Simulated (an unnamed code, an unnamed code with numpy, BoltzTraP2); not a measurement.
# Strain and the band edges of SrAlSiH

Aim: how do the band edges of SrAlSiH move and split under small strains? The cell was relaxed beforehand at this level; its volume lies 7.4 % under that of the starting entry.

Main program and level: unnamed code; DFT LDA, scalar-relativistic, plane waves, PAW.

Report form: the programs' logs are mostly left out.

## 1. Set-up

Symmetry: P3m1, No. 156, trigonal system. Conventional cell: a = 4.173 Å, b = 4.173 Å, c = 4.724 Å, α = 90.00°, β = 90.00°, γ = 120.00°. Sr has 3 H at 2.44 Å and 3 Si at 3.22 Å and 3 Al at 3.24 Å nearest. Nearest to Al lie 1 H at 1.76 Å and 3 Si at 2.45 Å. Nearest to Si lie 3 Al at 2.45 Å and 3 Sr at 3.22 Å and 3 H at 3.25 Å. H has 1 Al at 1.76 Å and 3 Sr at 2.44 Å nearest. Farther neighbours are not listed.

## 2. Tighter thresholds

The runs that follow take small differences, which need a base closer to rest than an ordinary relaxation gives.

File input.yaml:

```yaml
crystal:
  lattice:
    - [4.1730425413, -2.848e-07, 0.0]
    - [-2.086521024, 3.6139609943, 0.0]
    - [0.0, 0.0, 4.7242032406]
  atoms:
    - { symbol: Sr, position: [0.0, 0.0, 0.0066714145] }
    - { symbol: Al, position: [0.6666666667, 0.3333333333, 0.4663002814] }
    - { symbol: Si, position: [0.3333333333, 0.6666666667, 0.5552983907] }
    - { symbol: H, position: [0.6666666667, 0.3333333333, 0.0947299134] }
kpoints:
  mp_grid: { grid: [12, 12, 8] }
hamiltonian:
  xc: lda
scf:
  occupations: { method: fixed }
output:
  forces: true
  stress: true
  eigenvalues: true
relax:
  adjacent_minimum: "off"
  f_tol: 0.001
  max_steps: 60
  cell: { stress_tol: 0.01 }
```

The run is started by

```console
$ dft run input.yaml --threads 2 --pin off --max-ram 5120MiB --backend cpu --events-out ev --progress --plain --runs-dir out
```

It took 25 s on 2 threads of Intel Xeon 6975P-C (Granite Rapids), shared host; peak memory 0.52 GiB; 48 s of CPU time.

Little changed from the start: no atom moved by 0.005 Å and no cell edge by 0.1 %.

This step gave:

| Item | Value |
| --- | --- |
| free energy | -4583.4636 eV |
| pressure | -4.49e-4 GPa |
| energy per atom | -1145.8659 eV |
| volume per atom | 17.80 Å³ |
| VBM k | 0, 0, -0.5 |
| CBM k | 0, -0.5, 0.125 |
| gap on the ground-state mesh | 0.4259 eV |
| direct gap on the ground-state mesh | 1.352 eV |

## 3. Curvature at the band edges

Central differences along 13 directions give the curvature at each extremum. Two step lengths are used, which the caption names.

File input.yaml:

```yaml
crystal:
  lattice:
    - [4.1728998136, -2.848e-07, 0.0]
    - [-2.0864496602, 3.6138373884, 0.0]
    - [0.0, 0.0, 4.7210204327]
  atoms:
    - { symbol: Sr, position: [0.0, 0.0, 0.0067414022] }
    - { symbol: Al, position: [0.6666666667, 0.3333333333, 0.4664169619] }
    - { symbol: Si, position: [0.3333333333, 0.6666666667, 0.5551582441] }
    - { symbol: H, position: [0.6666666667, 0.3333333333, 0.0946833918] }
kpoints:
  mp_grid: { grid: [12, 12, 8] }
hamiltonian:
  xc: lda
scf:
  occupations: { method: gaussian, width: 0.01 }
  n_extra_bands: 10
output:
  eigenvalues: true
  eigenstates:
    kpoints:
      - [0.0, 0.454173521, 0.188960025]
      - [0.005313101, 0.451516971, 0.188960025]
      - [0.0, 0.458774802, 0.188960025]
      - [0.0, 0.454173521, 0.194971015]
      - [0.00375693, 0.455548653, 0.188960025]
      - [0.00375693, 0.44904146, 0.188960025]
      - [0.00375693, 0.452295057, 0.193210436]
      - [0.00375693, 0.452295057, 0.184709613]
      [... 204 more points cut here ...]
checkpoint:
  read: start.run
  write: ck
  compress: false
  write_wavefunctions: false
  write_every: 100000
```

Run time: 8.6 s. Hardware: 2 threads; peak memory 0.52 GiB.

Numbers from this step:

| Item | Value |
| --- | --- |
| gap | 0.3615 eV |
| least direct gap at the extrema | 1.381 eV |

Principal masses from central differences at 0.008 and 0.03 1/Å; none where several bands meet, where no mass tensor could be fitted or where the gap at the point is too small for a parabola. Band extrema:

```csv
band,point,k1,k2,k3,valleys in the zone,degeneracy,E - E_VBM (eV),direct gap there (eV),m1 (m_e),m2 (m_e),m3 (m_e),DOS mass of one valley (m_e),conductivity mass (m_e),non-parabolicity (1/eV)
conduction,"(0,0.45,0.19)",0,0.4542,0.189,6,1,0.3615,1.381,0.122,0.376,0.606,0.303,0.24,-
conduction,K,0.3333,0.3333,0,2,1,0.7316,1.59,0.194,0.945,0.945,0.557,0.412,-
conduction,Γ,0,0,0,1,1,1.311,2.303,0.153,0.153,0.8,0.266,0.21,-
valence,A,0,0,-0.5,1,1,0,1.425,0.388,0.388,0.413,0.396,0.396,-
```

The refined gap is 0.361 eV, 64 meV under the value on the ground-state mesh, which misses an extremum.

## 4. Strained cell: uniform, +0.5 %

Uniform scaling of the cell gives the volume potentials and the stiffness against it.

The cell differs from the one that the last finished run ended in (a 4.173 → 4.194 Å, b 4.173 → 4.194 Å, c 4.721 → 4.745 Å).

File input.yaml:

```yaml
crystal:
  lattice:
    - [4.1937643127, -2.862e-07, 0.0]
    - [-2.0968819085, 3.6319065754, 0.0]
    - [0.0, 0.0, 4.7446255349]
  atoms:
    - { symbol: Sr, position: [0.0, 0.0, 0.0067414022] }
    - { symbol: Al, position: [0.6666666667, 0.3333333333, 0.4664169619] }
    - { symbol: Si, position: [0.3333333333, 0.6666666667, 0.5551582441] }
    - { symbol: H, position: [0.6666666667, 0.3333333333, 0.0946833918] }
kpoints:
  mp_grid: { grid: [9, 9, 6] }
hamiltonian:
  xc: lda
scf:
  occupations: { method: gaussian, width: 0.01 }
  n_extra_bands: 7
output:
  forces: true
  stress: true
  eigenvalues: true
  eigenstates:
    kpoints:
      - [-0.454173521, 0.454173521, -0.188960025]
      - [0.0, -0.454173521, -0.188960025]
      - [-0.454173521, 0.0, 0.188960025]
      - [0.333333333, 0.333333333, 0.0]
      - [0.0, 0.0, 0.5]
  write_potential: true
  volumetric_format: npy
relax:
  adjacent_minimum: "off"
  f_tol: 0.002
  max_steps: 30
```

Run time: 9.8 s. Hardware: 2 threads; peak memory 0.46 GiB.

Step by step:

```csv
step,energy less that of the first step (eV),largest force component (eV/Å)
1,0.0000,0.0390
2,-0.0001,0.0266
3,0.0000,0.0325
4,-0.0002,0.0044
5,-0.0002,0.0003
```

Relaxation step 3 was tried and not accepted.

Forces are held to the 6 operations that the run works with; a distortion that breaks them can't arise in this run.

Final coordinates:

```
Sr Al Si H
1.0
     4.19376    0.00000    0.00000
    -2.09688    3.63191    0.00000
     0.00000    0.00000    4.74463
Sr Al Si H
1 1 1 1
Direct
  0.00000 0.00000 0.00620
  0.66667 0.33333 0.46606
  0.33333 0.66667 0.55480
  0.66667 0.33333 0.09595
```

From the run's Fermi level; bands 1 to 9 are filled. Levels at the listed points:

```csv
k1,k2,k3,band 7 (eV),band 8 (eV),band 9 (eV),band 10 (eV),band 11 (eV),band 12 (eV)
-0.4542,0.4542,-0.189,-3.619,-2.027,-1.174,0.1761,2.057,3.066
0,-0.4542,-0.189,-3.619,-2.027,-1.174,0.1761,2.057,3.066
-0.4542,0,0.189,-3.619,-2.027,-1.174,0.1761,2.057,3.066
0.3333,0.3333,0,-4.133,-2.792,-1.013,0.5802,2.511,3.332
0,0,0.5,-0.6969,-0.6969,-0.1864,1.251,1.251,1.792
```

The pressure is -0.95 GPa.

## 5. Strained cell: uniform, -0.5 %

The opposite sign, so that central differences cancel the even orders.

The cell differs from the one that the last finished run ended in (a 4.194 → 4.152 Å, b 4.194 → 4.152 Å, c 4.745 → 4.697 Å).

input.yaml: that of step 4 with these lines changed.

```diff
@@ -2,5 +2,5 @@
   lattice:
-    - [4.1937643127, -2.862e-07, 0.0]
-    - [-2.0968819085, 3.6319065754, 0.0]
-    - [0.0, 0.0, 4.7446255349]
+    - [4.1520353145, -2.834e-07, 0.0]
+    - [-2.0760174119, 3.5957682015, 0.0]
+    - [0.0, 0.0, 4.6974153306]
   atoms:
```

The job ended after 11 s (2 threads; peak memory 0.46 GiB).

Step by step:

```csv
step,energy less that of the first step (eV),largest force component (eV/Å)
1,0.0000,0.0397
2,-0.0001,0.0317
3,0.0001,0.0426
4,-0.0001,0.0026
5,-0.0002,0.0001
```

Relaxation step 3 was tried and not accepted.

Forces are held to the 6 operations that the run works with; a distortion that breaks them can't arise in this run.

Final coordinates:

```
Sr Al Si H
1.0
     4.15204    0.00000    0.00000
    -2.07602    3.59577    0.00000
     0.00000    0.00000    4.69742
Sr Al Si H
1 1 1 1
Direct
  0.00000 0.00000 0.00732
  0.66667 0.33333 0.46682
  0.33333 0.66667 0.55540
  0.66667 0.33333 0.09346
```

From the run's Fermi level; bands 1 to 9 are filled. Levels at the listed points:

```csv
k1,k2,k3,band 7 (eV),band 8 (eV),band 9 (eV),band 10 (eV),band 11 (eV),band 12 (eV)
-0.4542,0.4542,-0.189,-3.677,-2.075,-1.238,0.1748,2.083,3.082
0,-0.4542,-0.189,-3.677,-2.075,-1.238,0.1748,2.083,3.082
-0.4542,0,0.189,-3.677,-2.075,-1.238,0.1748,2.083,3.082
0.3333,0.3333,0,-4.24,-2.823,-1.076,0.5095,2.516,3.341
0,0,0.5,-0.7183,-0.7183,-0.1865,1.226,1.226,1.968
```

The pressure is 1.01 GPa.

## 6. Strained cell: along x, +0.5 %

A stretch along x gives the potentials and stresses for that axis.

The cell differs from the one that the last finished run ended in (a 4.152 → 4.194 Å, b 4.152 → 4.178 Å, c 4.697 → 4.721 Å).

input.yaml: that of step 5 with these lines changed.

```diff
@@ -2,5 +2,5 @@
   lattice:
-    - [4.1520353145, -2.834e-07, 0.0]
-    - [-2.0760174119, 3.5957682015, 0.0]
-    - [0.0, 0.0, 4.6974153306]
+    - [4.1937643127, -2.848e-07, 0.0]
+    - [-2.0968819085, 3.6138373884, 0.0]
+    - [0.0, 0.0, 4.7210204327]
   atoms:
```

Run time: 23 s. Hardware: 2 threads; peak memory 0.54 GiB; 45 s of CPU time.

No atom moved by 0.005 Å in the relaxation.

From the run's Fermi level; bands 1 to 9 are filled. Levels at the listed points:

```csv
k1,k2,k3,band 7 (eV),band 8 (eV),band 9 (eV),band 10 (eV),band 11 (eV),band 12 (eV)
-0.4542,0.4542,-0.189,-3.625,-2.027,-1.184,0.1917,2.081,3.089
0,-0.4542,-0.189,-3.621,-2.068,-1.182,0.159,2.087,3.063
-0.4542,0,0.189,-3.625,-2.027,-1.184,0.1917,2.081,3.089
0.3333,0.3333,0,-4.162,-2.781,-1.017,0.5656,2.529,3.329
0,0,0.5,-0.7183,-0.6893,-0.1728,1.225,1.251,1.843
```

## 7. Strained cell: along x, -0.5 %

The same strain reversed: the difference of the two runs gives the linear term.

The cell differs from the one that the last finished run ended in (a 4.194 → 4.152 Å, b 4.178 → 4.168 Å, γ 120.1 → 119.9°).

input.yaml: that of step 6 with these lines changed.

```diff
@@ -2,4 +2,4 @@
   lattice:
-    - [4.1937643127, -2.848e-07, 0.0]
-    - [-2.0968819085, 3.6138373884, 0.0]
+    - [4.1520353145, -2.848e-07, 0.0]
+    - [-2.0760174119, 3.6138373884, 0.0]
     - [0.0, 0.0, 4.7210204327]
```

Run time: 20 s. Hardware: 2 threads; peak memory 0.54 GiB; 39 s of CPU time.

Hardly anything moved in the relaxation; the energy changed by under 0.2 meV an atom.

From the run's Fermi level; bands 1 to 9 are filled. Levels at the listed points:

```csv
k1,k2,k3,band 7 (eV),band 8 (eV),band 9 (eV),band 10 (eV),band 11 (eV),band 12 (eV)
-0.4542,0.4542,-0.189,-3.656,-2.061,-1.212,0.174,2.073,3.073
0,-0.4542,-0.189,-3.659,-2.018,-1.215,0.2062,2.068,3.099
-0.4542,0,0.189,-3.656,-2.061,-1.212,0.174,2.073,3.073
0.3333,0.3333,0,-4.196,-2.819,-1.057,0.5398,2.514,3.358
0,0,0.5,-0.7122,-0.6808,-0.1854,1.236,1.268,1.935
```

## 8. Strained cell: along z, +0.5 %

A stretch along z gives the potentials and stresses for that axis.

The cell differs from the one that the last finished run ended in (a 4.152 → 4.173 Å, c 4.721 → 4.745 Å; other edges change by under 0.2 %).

input.yaml: that of step 7 with these lines changed.

```diff
@@ -2,5 +2,5 @@
   lattice:
-    - [4.1520353145, -2.848e-07, 0.0]
-    - [-2.0760174119, 3.6138373884, 0.0]
-    - [0.0, 0.0, 4.7210204327]
+    - [4.1728998136, -2.848e-07, 0.0]
+    - [-2.0864496602, 3.6138373884, 0.0]
+    - [0.0, 0.0, 4.7446255349]
   atoms:
```

Wall time 9.7 s (2 threads); peak memory 0.46 GiB; 19 s of CPU time.

From the run's Fermi level; bands 1 to 9 are filled. Levels at the listed points:

```csv
k1,k2,k3,band 7 (eV),band 8 (eV),band 9 (eV),band 10 (eV),band 11 (eV),band 12 (eV)
-0.4542,0.4542,-0.189,-3.647,-2.028,-1.199,0.1846,2.05,3.072
0,-0.4542,-0.189,-3.647,-2.028,-1.199,0.1846,2.05,3.072
-0.4542,0,0.189,-3.647,-2.028,-1.199,0.1846,2.05,3.072
0.3333,0.3333,0,-4.163,-2.824,-1.048,0.5592,2.501,3.365
0,0,0.5,-0.6853,-0.6853,-0.1936,1.269,1.269,1.888
```

## 9. Strained cell: along z, -0.5 %

The cell differs from the one that the last finished run ended in (c 4.745 → 4.697 Å).

input.yaml: that of step 8 with these lines changed.

```diff
@@ -4,3 +4,3 @@
     - [-2.0864496602, 3.6138373884, 0.0]
-    - [0.0, 0.0, 4.7446255349]
+    - [0.0, 0.0, 4.6974153306]
   atoms:
```

Wall time 13 s (2 threads); peak memory 0.47 GiB; 26 s of CPU time.

From the run's Fermi level; bands 1 to 9 are filled. Levels at the listed points:

```csv
k1,k2,k3,band 7 (eV),band 8 (eV),band 9 (eV),band 10 (eV),band 11 (eV),band 12 (eV)
-0.4542,0.4542,-0.189,-3.649,-2.075,-1.214,0.1659,2.089,3.075
0,-0.4542,-0.189,-3.649,-2.075,-1.214,0.1659,2.089,3.075
-0.4542,0,0.189,-3.649,-2.075,-1.214,0.1659,2.089,3.075
0.3333,0.3333,0,-4.211,-2.791,-1.041,0.5302,2.525,3.307
0,0,0.5,-0.731,-0.731,-0.1789,1.207,1.207,1.868
```

## 10. Deformation potentials

Levels of different cells share no zero. Differences between bands need none; single edges are taken against the potential at the nuclei and a deep semicore band.

This step: DFT LDA, scalar-relativistic, plane waves, PAW (unnamed code with numpy post-processing).

This step gave:

```
modulus for uniform scaling (Voigt)     : 65.1 GPa
conduction volume potential             : 2.436 eV, from the deepest semicore band
valence volume potential                : 2.395 eV, from the deepest semicore band
longitudinal constants                  : 161.3, 161.3, 62 GPa, along x, y and z of the run's Cartesian frame, ions relaxed
effective acoustic potentials           : 3.99, 2.29 eV, electrons and holes, as the scattering model takes them: the volume part, with a shear part where a uniaxial potential or b and d were obtained; below cubic symmetry the r.m.s. over the strain directions that were run, each counted once
bulk modulus                            : 51.3 GPa
volume deformation potential of the gap : 0.041 eV, dE_gap/dlnV
pressure coefficient of the gap         : -35.2 meV/GPa
```

Central differences at +-0.005; hydro per unit volume strain; mean over a degenerate set; potential at the nuclei: smooth potential under a Gaussian of 0.2 Å, mean over atoms; neither reference gives absolute potentials. Deformation, by row:

```csv
strain,band,point,kx (Å⁻¹),ky (Å⁻¹),kz (Å⁻¹),"dE/d(strain), from the electrostatic potential at the nuclei (eV)",the same from the deepest semicore band (eV),lowest branch less the mean (eV),highest branch less the mean (eV)
hydro,conduction,"(0,0.45,0.19)",-0.684,0.395,-0.251,0.743,2.436,-,-
hydro,conduction,K,-1.004,0,0,3.055,4.748,-,-
hydro,valence,A,0,0,-0.665,0.702,2.395,-,-
xx,conduction,"(0,0.45,0.19)",-0.684,0.395,-0.251,2.633,3.533,-,-
xx,conduction,"(0,0.45,0.19)",0,-0.79,-0.251,-3.861,-2.962,-,-
xx,conduction,K,-1.004,0,0,3.442,4.342,-,-
xx,valence,A,0,0,-0.665,2.117,3.017,-,-
zz,conduction,"(0,0.45,0.19)",-0.684,0.395,-0.251,1.26,4.535,-,-
zz,conduction,K,-1.004,0,0,2.281,5.555,-,-
zz,valence,A,0,0,-0.665,-2.085,1.19,-,-
```

One per cent more volume, by uniform scaling, moves the gap of 0.36 eV by +0 meV.

## 11. Results

```json
{"modulus for uniform scaling (Voigt)": "65.1 GPa", "conduction volume potential": "2.436 eV, from the deepest semicore band", "valence volume potential": "2.395 eV, from the deepest semicore band", "longitudinal constants": "161.3, 161.3, 62 GPa, along x, y and z of the run's Cartesian frame, ions relaxed", "effective acoustic potentials": "3.99, 2.29 eV, electrons and holes, as the scattering model takes them: the volume part, with a shear part where a uniaxial potential or b and d were obtained; below cubic symmetry the r.m.s. over the strain directions that were run, each counted once", "bulk modulus": "51.3 GPa", "volume deformation potential of the gap": "0.041 eV, dE_gap/dlnV", "pressure coefficient of the gap": "-35.2 meV/GPa"}
```

The gap changes by 0.04 eV per unit of uniform volume strain, and by -35 meV per GPa of hydrostatic pressure. The gap hardly moves with uniform scaling of the cell. Pressure strains the axes unevenly, the soft one most, so the pressure coefficient follows from the strain along each axis and is not the volume potential over the bulk modulus. Differences between bands need no reference. Shifts of a single edge depend on the reference, and neither one used here is absolute. Spin–orbit coupling is left out, which can shift and split bands of the heavier elements. Below cubic symmetry pressure strains the axes unequally, so the pressure coefficient is built from the potentials along the axes and differs from −a/B.

[Launcher and loader lines and one remark on files are left out of these logs.]

[Logs are printed without paths, hosts, clocks, repeated set-up lines and the standing remarks that a program may print on its own settings, such as how far it seeks lower states.]

[Hosts, paths, dates, database ids (printed as entryN), source tags and the programs' standing remarks are cut or masked in the printed files.]
